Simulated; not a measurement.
# Meshes and cutoff for the phonons of Be2B (Fm-3m)

How do the frequencies of Be2B (Fm-3m) move with q mesh, k mesh and cutoff?

Calculated with an electronic-structure code; DFT PBEsol, scalar-relativistic, plane waves, PAW; PAW set soft_1.

### Step 1. Set-up

Symmetry: Fm-3m, No. 225, cubic system. Conventional cell: a = 4.553 Å, b = 4.553 Å, c = 4.553 Å, α = 90.00°, β = 90.00°, γ = 90.00°. Nearest to Be lie 4 B at 1.97 Å. Nearest to B lie 8 Be at 1.97 Å. Farther neighbours are not listed.

### Step 2. Relaxing to small forces for the phonons

Phonons need a cell at rest on their own settings, so the relaxation is repeated with tight tolerances on forces and stress, using the mesh and the filling of the phonon run that follows.

Contents of input.yaml:

```yaml
crystal:
  lattice:
    - [0.0, 2.2763821514, 2.2763821514]
    - [2.2763821514, 0.0, 2.2763821514]
    - [2.2763821514, 2.2763821514, 0.0]
  atoms:
    - { symbol: Be, position: [0.25, 0.25, 0.25] }
    - { symbol: Be, position: [0.75, 0.75, 0.75] }
    - { symbol: B, position: [0.0, 0.0, 0.0] }
kpoints:
  mp_grid: { grid: [16, 16, 16] }
hamiltonian:
  xc: pbesol
  pseudopotentials: { kind: paw, paw: { folder: soft_1 }, xc_functional: pbe }
scf:
  occupations: { method: methfessel_paxton, width: 0.2 }
output:
  forces: true
  stress: true
  eigenvalues: true
relax:
  adjacent_minimum: "off"
  f_tol: 0.001
  max_steps: 60
  cell: { stress_tol: 0.01 }
```

Command:

```
$ dft run input.yaml --threads 4 --pin off --max-ram 10240MiB --backend cpu --events-out ev --progress --plain --runs-dir out
```

Numbers of over 12 decimals in the logs are rounded to 6 here.

What it wrote:

```text
Engine: dft, x86_64-unknown-linux-gnu
Pseudopotentials: kind: paw
Pseudopotential: Be, paw, valence charge 2, recommended cutoff 420 eV (normal), soft_1/Be.paw
Pseudopotential: B, paw, valence charge 3, recommended cutoff 420 eV (normal), soft_1/B.paw
Functional definition: PBEsol
  exchange = pbesol_x
  correlation = pbesol_c
Crystal: 3 atoms, lattice volume = 23.592 Å³
[...]
F+E_penalty+E_count = -333.21615328 eV   max|allowed force component| = 8.828e-17 eV/Å   (the final SCF, on the basis selected at the relaxed cell)
  cell:  # Å, volume = 23.5911 Å³
    - [0, 2.276353, 2.276353]
    - [2.276353, 0, 2.276353]
    - [2.276353, 2.276353, 0]
  atoms:
    - { symbol: Be, position: [0.250000, 0.250000, 0.250000] }
    - { symbol: Be, position: [0.75, 0.75, 0.75] }
    - { symbol: B, position: [0, 0, 0] }
[key lines of the parts left out:]
SCF converged after 6 iterations
Free energy (F): -333.216153 eV
Fermi energy:    6.924931 eV
P = ⅓ Tr σ = -0.0054 GPa (-0.054 kbar)
```

Run time: 1.5 s. Hardware: 4 threads of AMD EPYC 7R13 (Zen 3), shared host; peak memory 0.4 GiB; 4.8 s of CPU time.

Little changed from the start: no atom moved by 0.005 Å and no cell edge by 0.1 %.

This step gave:

- pressure: -0.005415 GPa
- volume per atom: 7.864 Å³
- gap on the k-mesh: 0 eV

The forces vanish by symmetry and the pressure is -0.005 GPa, within the tolerances set. The cell now holds 7.86 Å³/atom.

### Step 3. The dispersion

Stability and thermal properties need the whole zone. Linear response on a 4×4×4 q mesh gives force constants as far as a supercell of that size would.

input.yaml, the sections that differ from step 2:

```yaml
crystal:
  lattice:
    - [0.0, 2.2763530371, 2.2763530371]
    - [2.2763530371, 0.0, 2.2763530371]
    - [2.2763530371, 2.2763530371, 0.0]
  atoms:
    - { symbol: Be, position: [0.25, 0.25, 0.25] }
    - { symbol: Be, position: [0.75, 0.75, 0.75] }
    - { symbol: B, position: [0.0, 0.0, 0.0] }
output:
  eigenvalues: true
phonons:
  method: dfpt
  qmesh: [4, 4, 4]
  temperatures: { t_max: 1000, t_step: 50 }
  qpath:
    path:
      - [[0.0, 0.0, 0.0], [0.5, 0.0, 0.5], [0.625, 0.25, 0.625]]
      - [[0.375, 0.375, 0.75], [0.0, 0.0, 0.0], [0.5, 0.5, 0.5], [0.5, 0.25, 0.75], [0.5, 0.0, 0.5]]
    npoints: 10
# kpoints, hamiltonian, scf: as in step 2
# relax: removed
```

What it wrote:

```text
[...]
Crystal: 3 atoms, lattice volume = 23.591 Å³
Basis set: ecut = 420 eV, 459 PW (Γ), exchange–correlation on 48×48×48 points (8 copies of the dense FFT grid, shifted against one another)
Bands: 8, of which v1, the nominal top of the filled ones, is band 4 counted from 1 (3 counted from 0)
Symmetry: 48 space group operations
k-points: 145 of 4096
[...]
SCF iter   1: F=—  HF=-333.511160 eV  |F-HF|=—  |Δ(HF+E_count)|=         —  Δρ=4.83e-2  dr2=8.17e-1  ethr=3.10e-3  ⟨swp⟩=5.2  Hψ=8098  notcnv=0
[...]
SCF iter   7: F=-333.216153 eV  HF=-333.216153 eV  |F-HF|=1.14e-13  |Δ(HF+E_count)|=  1.05e-10  S|Δr|=    0.00e0  Δρ=7.83e-8  dr2=7.48e-13  ethr=1.00e-12  ⟨swp⟩=6.1  Hψ=4213  notcnv=0
SCF 1 converged in 7 iterations: F = -333.216153 eV  dr2 = 7.48e-13
[...]
phonons: the bands overlap, so this run is a metal and interpolates without the dipole-dipole term. If the crystal is really an insulator or semiconductor, its LO-TO splitting is missing
NSCF: frozen V_eff on 145 k-points
[...]
DFPT response loops at q = (0, 0, 0) (fractional): preconditioner auto → Kerker (q_TF=auto, 2.228 Å⁻¹) (partly filled bands, converged f_vac=0.000); β = 1.00, the filter's whole step (`scf.mixing.beta` (0.50) is not read by the response loops under this deck's `scf.mixing.preconditioner`; to damp them name `kerker` or `kerker_dos`, under which they read `scf.mixing.beta`, and type it under 1.00, their step now; both keys bind the ground state too); Broyden in place of MSR1
[...]
SCF converged after 7 iterations
[...]
Free energy (F): -333.216153 eV
[...]
Internal energy: -333.215738 eV  (E = F + TS)
E sigma→0 (E₀):  -333.216049 eV
Entropy (-TS):   -0.000416 eV (-0.139 meV/atom)
Fermi energy:    6.924932 eV
[...]
--- Band table (eV; the first three rows and the last of 145) ---
[...]
--- Phonons (Γ-DFPT): 2 representative perturbations + reference (Σ response iterations 5) ---
  ASR residual: 2.353e-5 → 0.000e0 eV/Å²; symmetrization residual: 1.335e-7 eV/Å²
  ASR residual per site (eV/Å²): 3.71e-6 3.71e-6 2.35e-5
  Γ frequencies (cm⁻¹): 0.00 0.00 0.00 512.15 512.15 512.15 704.14 704.14 704.14
--- Phonons (arbitrary-q DFPT): 8 irreducible q on the 4×4×4 mesh ---
  q = [0.0000, 0.0000, 0.0000] (star 1, of the zone-centre solve; hermiticity 2.17e-8, symmetrization 2.74e-15): 0.00 0.00 0.00 512.15 512.15 512.15 704.14 704.14 704.14
  q = [0.0000, 0.0000, 0.2500] (star 8, 2 solved perturbations on 2176 of 4096 k-point pairs; hermiticity 1.17e-8, symmetrization 2.81e-15): 220.59 220.59 360.12 486.52 493.87 493.87 642.35 705.41 705.41
[...]
q = [0.0000, 0.2500, 0.2500] (star 6, 4 solved perturbations in 3616 linear systems a pass and spin channel, the states on 1160 of 4096 k-point pairs; hermiticity 1.34e-8, symmetrization 3.92e-15): 285.89 285.89 385.34 469.91 503.01 503.01 668.48 690.57 690.57
[...]
sum rule: each row above includes the acoustic sum rule's correction from the zone centre's row sums; it moved no ω² by more than (0.77 cm⁻¹)²
  mesh force constants: q→R imaginary residual 2.04e-18; ASR residual 2.353e-5 → 0.000e0 eV/Å²; symmetrization residual 3.553e-15 eV/Å²
  interpolated dispersion: 62 rows × 9 modes
  density of states and harmonic sums: on the 24×24×24 q-mesh, interpolated from the force constants of a 4×4×4 supercell (no non-analytic term)
  largest difference from the sums on the solved wave vectors: F 8.36e-3 eV, S 1.24e-5 and C_V 4.02e-6 eV/K
  zero-point energy: 0.290682 eV/cell   skipped modes (ω ≤ 0): 3   left out of the sums: 2.41e-5 of the cell's modes: C_V's classical limit lies that fraction below 3 k_B per atom; for a crystal, a wire or a layer, F and S can be off by more, and a phonons.interpolated_qmesh denser along its periods is the remedy for the sampling
```

It took 94 s on 4 threads; peak memory 2.1 GiB.

This step gave:

```
sum-rule residual before enforcement                    : 2.35e-5 eV/Å²
lowest frequency on the path                            : 0 cm⁻¹
point group                                             : m-3m
highest frequency on the path or at a solved wavevector : 720.7 cm⁻¹
mean frequency                                          : 521 cm⁻¹
Debye temperature (second moment)                       : 1000 K
logarithmic mean frequency                              : 500.6 cm⁻¹
highest optical mode at the zone centre (no LO-TO term) : 704.1 cm⁻¹
lowest optical zone-centre mode                         : 512.1 cm⁻¹
lowest mode on the q mesh (acoustic modes at Γ apart)   : 220.6 cm⁻¹
zero-point energy per atom                              : 96.89 meV
heat capacity at 300 K                                  : 15.21 J/(mol atoms K)
vibrational entropy at 300 K                            : 8.883 J/(mol atoms K)
```

Frequencies (cm⁻¹) solved at each irreducible wavevector; negative means imaginary. Frequencies by wavevector, by row:

```
q in reciprocal lattice units  star  mode 1  mode 2  mode 3  mode 4  mode 5  mode 6  mode 7  mode 8  mode 9
                        0 0 0     1       0       0       0   512.1   512.1   512.1   704.1   704.1   704.1
                     0 0 0.25     8   220.6   220.6   360.1   486.5   493.9   493.9   642.4   705.4   705.4
                     0 0 -0.5     4   331.7   331.7   481.1   481.1   506.1   566.9   662.5   702.7   702.7
                  0 0.25 0.25     6   285.9   285.9   385.3   469.9     503     503   668.5   690.6   690.6
                  0 0.25 -0.5    24   382.9   391.4   465.4   465.9     521   548.3   655.2   692.5     697
                 0 0.25 -0.25    12   329.5   363.9   455.1   488.2   496.5   501.2   654.6   660.4   714.7
                  0 -0.5 -0.5     3   419.4   419.4   481.3   481.3   482.9   514.3   652.1   686.9   686.9
              0.25 -0.5 -0.25     6   413.2   434.7   471.5   471.5   493.2   614.9   660.4   660.4   700.2
```

Interpolated from a 4×4×4 q mesh. The phonon branches at the labelled points (cm⁻¹):

```csv
point,branch 1,branch 2,branch 3,branch 4,branch 5,branch 6,branch 7,branch 8,branch 9
Γ,0,0,0,512,512,512,704,704,704
halfway,286,286,385,470,503,503,668,691,691
X,419,419,481,481,483,514,652,687,687
halfway,422,429,470,470,487,548,651,688,690
U,429,434,439,476,501,576,647,688,698
jump to K,429,434,439,476,501,576,647,688,698
halfway,255,295,412,478,487,489,649,666,721
Γ,0,0,0,512,512,512,704,704,704
halfway,221,221,360,486,494,494,642,705,705
L,332,332,481,481,506,567,662,703,703
halfway,373,394,458,468,538,553,668,676,705
W,413,435,472,472,493,615,660,660,700
halfway,417,446,452,477,488,571,650,682,696
X,419,419,481,481,483,514,652,687,687
```

The phonon branches as a text plot (rows in cm⁻¹):

```
    706 |****** **      ***************************************
    676 |   ****  ************* *****    **      ********* ******
    646 |       ******************         ******         *******
    616 |                                                ***
    586 |                ***                            *   **
    556 |              **   *                  *********      *
    526 |**         ***      **      ****     *    ******      **
    495 | ****************************  ***********      ********
    465 |    *******  *****  ****             *   ***************
    435 |       *     *******                            ********
    405 |         *****    **   *            *        ***********
    375 |      * *          ***                      ***
    345 |       *            *** *          *    *****
    315 |    **                *               **
    285 |      *                *          *  *
    255 |                       ****         *
    225 |   ***                           * *
    195 |   *                    ****
    165 |  *                      **     * *
    135 |  *                        *     *
    105 |                           **   *
     75 | *                          *  *
     45 |                            *  *
     15 |*                            **
         Γ           X  U|K            Γ         L        W     X
```

Symmetry leaves 8 wavevectors to solve. The lowest mode among them, the acoustic zeros apart, lies at q = (0, 0, 0.25) and is real, 221 cm⁻¹.

### Step 4. Another q mesh, q mesh 2×2×2

The q mesh is changed to 2×2×2, to see how far the force constants must reach.

Changes to input.yaml since step 3:

```diff
@@ -20,3 +20,3 @@
   method: dfpt
-  qmesh: [4, 4, 4]
+  qmesh: [2, 2, 2]
   temperatures: { t_max: 1000, t_step: 50 }
```

What it wrote:

```text
[...]
Crystal: 3 atoms, lattice volume = 23.591 Å³
Basis set: ecut = 420 eV, 459 PW (Γ), exchange–correlation on 48×48×48 points (8 copies of the dense FFT grid, shifted against one another)
Bands: 8, of which v1, the nominal top of the filled ones, is band 4 counted from 1 (3 counted from 0)
Symmetry: 48 space group operations
k-points: 145 of 4096
[...]
SCF iter   1: F=—  HF=-333.511160 eV  |F-HF|=—  |Δ(HF+E_count)|=         —  Δρ=4.83e-2  dr2=8.17e-1  ethr=3.10e-3  ⟨swp⟩=5.2  Hψ=8098  notcnv=0
[...]
SCF iter   7: F=-333.216153 eV  HF=-333.216153 eV  |F-HF|=1.14e-13  |Δ(HF+E_count)|=  1.05e-10  S|Δr|=    0.00e0  Δρ=7.83e-8  dr2=7.48e-13  ethr=1.00e-12  ⟨swp⟩=6.1  Hψ=4213  notcnv=0
SCF 1 converged in 7 iterations: F = -333.216153 eV  dr2 = 7.48e-13
[...]
SCF converged after 7 iterations
[...]
Free energy (F): -333.216153 eV
[...]
Internal energy: -333.215738 eV  (E = F + TS)
E sigma→0 (E₀):  -333.216049 eV
Entropy (-TS):   -0.000416 eV (-0.139 meV/atom)
Fermi energy:    6.924932 eV
[...]
--- Band table (eV; the first three rows and the last of 145) ---
[...]
ASR residual: 2.353e-5 → 0.000e0 eV/Å²; symmetrization residual: 1.335e-7 eV/Å²
  ASR residual per site (eV/Å²): 3.71e-6 3.71e-6 2.35e-5
  Γ frequencies (cm⁻¹): 0.00 0.00 0.00 512.15 512.15 512.15 704.14 704.14 704.14
--- Phonons (arbitrary-q DFPT): 3 irreducible q on the 2×2×2 mesh ---
[...]
interpolated dispersion: 62 rows × 9 modes
[...]
```

The job ended after 14 s (4 threads; peak memory 0.86 GiB; 52 s of CPU time).

Numbers from this step:

```
highest frequency on the path or at a solved wavevector    : 704.1 cm⁻¹
mean frequency                                             : 522.5 cm⁻¹
lowest mode on the q mesh (acoustic modes at Γ apart)      : 331.7 cm⁻¹
edges of the widest gap between branches, on path and mesh : 566.9, 652.1 cm⁻¹
```

Frequencies (cm⁻¹) solved at each irreducible wavevector; negative means imaginary. Frequencies by wavevector, by row:

```
q in reciprocal lattice units  star  mode 1  mode 2  mode 3  mode 4  mode 5  mode 6  mode 7  mode 8  mode 9
                        0 0 0     1       0       0       0   512.1   512.1   512.1   704.1   704.1   704.1
                     0 0 -0.5     4   331.7   331.7   481.1   481.1   506.1   566.9   662.5   702.7   702.7
                  0 -0.5 -0.5     3   419.4   419.4   481.3   481.3   482.9   514.3   652.1   686.9   686.9
```

Interpolated from a 2×2×2 q mesh, rough between the solved points. Phonon branches along the path, in cm⁻¹:

| point | branch 1 | branch 2 | branch 3 | branch 4 | branch 5 | branch 6 | branch 7 | branch 8 | branch 9 |
| --- | --- | --- | --- | --- | --- | --- | --- | --- | --- |
| Γ | 0 | 0 | 0 | 512 | 512 | 512 | 704 | 704 | 704 |
| halfway | 252 | 252 | 345 | 502 | 540 | 540 | 690 | 690 | 694 |
| X | 419 | 419 | 481 | 481 | 483 | 514 | 652 | 687 | 687 |
| halfway | 426 | 429 | 469 | 480 | 480 | 530 | 653 | 683 | 687 |
| U | 432 | 434 | 452 | 477 | 488 | 551 | 659 | 674 | 687 |
| jump to K | 432 | 434 | 452 | 477 | 488 | 551 | 659 | 674 | 687 |
| halfway | 231 | 271 | 388 | 512 | 525 | 542 | 690 | 692 | 696 |
| Γ | 0 | 0 | 0 | 512 | 512 | 512 | 704 | 704 | 704 |
| halfway | 200 | 200 | 337 | 517 | 517 | 544 | 691 | 700 | 700 |
| L | 332 | 332 | 481 | 481 | 506 | 567 | 662 | 703 | 703 |
| halfway | 372 | 385 | 475 | 482 | 528 | 539 | 663 | 686 | 692 |
| W | 449 | 454 | 465 | 468 | 468 | 553 | 664 | 664 | 684 |
| halfway | 431 | 438 | 464 | 477 | 481 | 537 | 654 | 679 | 686 |
| X | 419 | 419 | 481 | 481 | 483 | 514 | 652 | 687 | 687 |

The phonon branches as a text plot (rows in cm⁻¹):

```
    689 |********************************************************
    660 |         ***********                  ******************
    631 |
    601 |
    572 |                                     ******
    543 |   *****      *************       ***      ***********
    513 |******* ******     *******************  ********      **
    484 |       ***************                *********** ******
    455 |        *     *****   *                        *******
    425 |            *******                  *         *   *****
    396 |       *   *      **   *            *        ***
    367 |         **        ***                     ***
    337 |      * *           **  *          *   *****
    308 |       *              *               *
    279 |    **                **          *  *
    249 |      *                  **         *
    220 |   *                   **        *
    191 |    **                  *          *
    161 |  **                     ***      *
    132 |                         **     **
    103 |  *                        *
     73 | *                          *  **
     44 | *                          *  *
     15 |*                            **
         Γ           X  U|K            Γ         L        W     X
```

The mean frequency is 522.5 cm⁻¹, +1.5 cm⁻¹ against the base run.

On this path the spectrum ends at 704 cm⁻¹ (at Γ). No branch goes imaginary on this path.

### Step 5. Another q mesh, k-mesh 18×18×18, q mesh 3×3×3

The q mesh is changed to 3×3×3, to see how far the force constants must reach; the k mesh is 18×18×18, against 16×16×16 in the base run, so that the q mesh divides it.

Changes to input.yaml since step 4:

```diff
@@ -10,3 +10,3 @@
 kpoints:
-  mp_grid: { grid: [16, 16, 16] }
+  mp_grid: { grid: [18, 18, 18] }
 hamiltonian:
@@ -20,3 +20,3 @@
   method: dfpt
-  qmesh: [2, 2, 2]
+  qmesh: [3, 3, 3]
   temperatures: { t_max: 1000, t_step: 50 }
```

What it wrote:

```text
[...]
Crystal: 3 atoms, lattice volume = 23.591 Å³
Basis set: ecut = 420 eV, 459 PW (Γ), exchange–correlation on 48×48×48 points (8 copies of the dense FFT grid, shifted against one another)
Bands: 8, of which v1, the nominal top of the filled ones, is band 4 counted from 1 (3 counted from 0)
Symmetry: 48 space group operations
k-points: 195 of 5832
[...]
Fermi energy:    6.903774 eV
[...]
--- Band table (eV; the first three rows and the last of 195) ---
[...]
ASR residual: 2.006e-5 → 0.000e0 eV/Å²; symmetrization residual: 1.083e-7 eV/Å²
  ASR residual per site (eV/Å²): 6.09e-6 6.09e-6 2.01e-5
  Γ frequencies (cm⁻¹): 0.00 0.00 0.00 500.40 500.40 500.40 699.19 699.19 699.19
--- Phonons (arbitrary-q DFPT): 4 irreducible q on the 3×3×3 mesh ---
[...]
interpolated dispersion: 62 rows × 9 modes
[...]
[key lines of the parts left out:]
SCF converged after 7 iterations
Free energy (F): -333.216166 eV
```

It took 57 s on 4 threads; peak memory 1.7 GiB.

This step gave:

```
sum-rule residual before enforcement                       : 2.01e-5 eV/Å²
highest frequency on the path or at a solved wavevector    : 713.2 cm⁻¹
mean frequency                                             : 524.2 cm⁻¹
Debye temperature (second moment)                          : 1005 K
logarithmic mean frequency                                 : 504.2 cm⁻¹
highest optical mode at the zone centre (no LO-TO term)    : 699.2 cm⁻¹
lowest optical zone-centre mode                            : 500.4 cm⁻¹
lowest mode on the q mesh (acoustic modes at Γ apart)      : 280.4 cm⁻¹
zero-point energy per atom                                 : 97.49 meV
heat capacity at 300 K                                     : 15.13 J/(mol atoms K)
vibrational entropy at 300 K                               : 8.759 J/(mol atoms K)
edges of the widest gap between branches, on path and mesh : 589.5, 628.1 cm⁻¹
```

Frequencies (cm⁻¹) solved at each irreducible wavevector; negative means imaginary. Frequencies by wavevector, by row:

```
q in reciprocal lattice units  star  mode 1  mode 2  mode 3  mode 4  mode 5  mode 6  mode 7  mode 8  mode 9
                        0 0 0     1       0       0       0   500.4   500.4   500.4   699.2   699.2   699.2
                   0 0 0.3333     8   280.4   280.4   445.5   491.8   491.8   527.1   651.4   706.4   706.4
              0 0.3333 0.3333     6   357.2   357.2   474.7   475.1   493.5   493.5   645.5   690.2   690.2
             0 0.3333 -0.3333    12     413   421.3   437.5   495.1   508.5   573.9   650.2   685.8   709.3
```

The mean frequency is 524.2 cm⁻¹, +3.2 cm⁻¹ against the base run, whose k mesh differs too.

(Part 1 of 3 ends here.)

[Logs are printed without paths, hosts, clocks, repeated set-up lines and the standing remarks that a program may print on its own settings, such as how far it seeks lower states.]

[Hosts, paths, dates, database ids (printed as entryN), source tags and the programs' standing remarks are cut or masked in the printed files.]
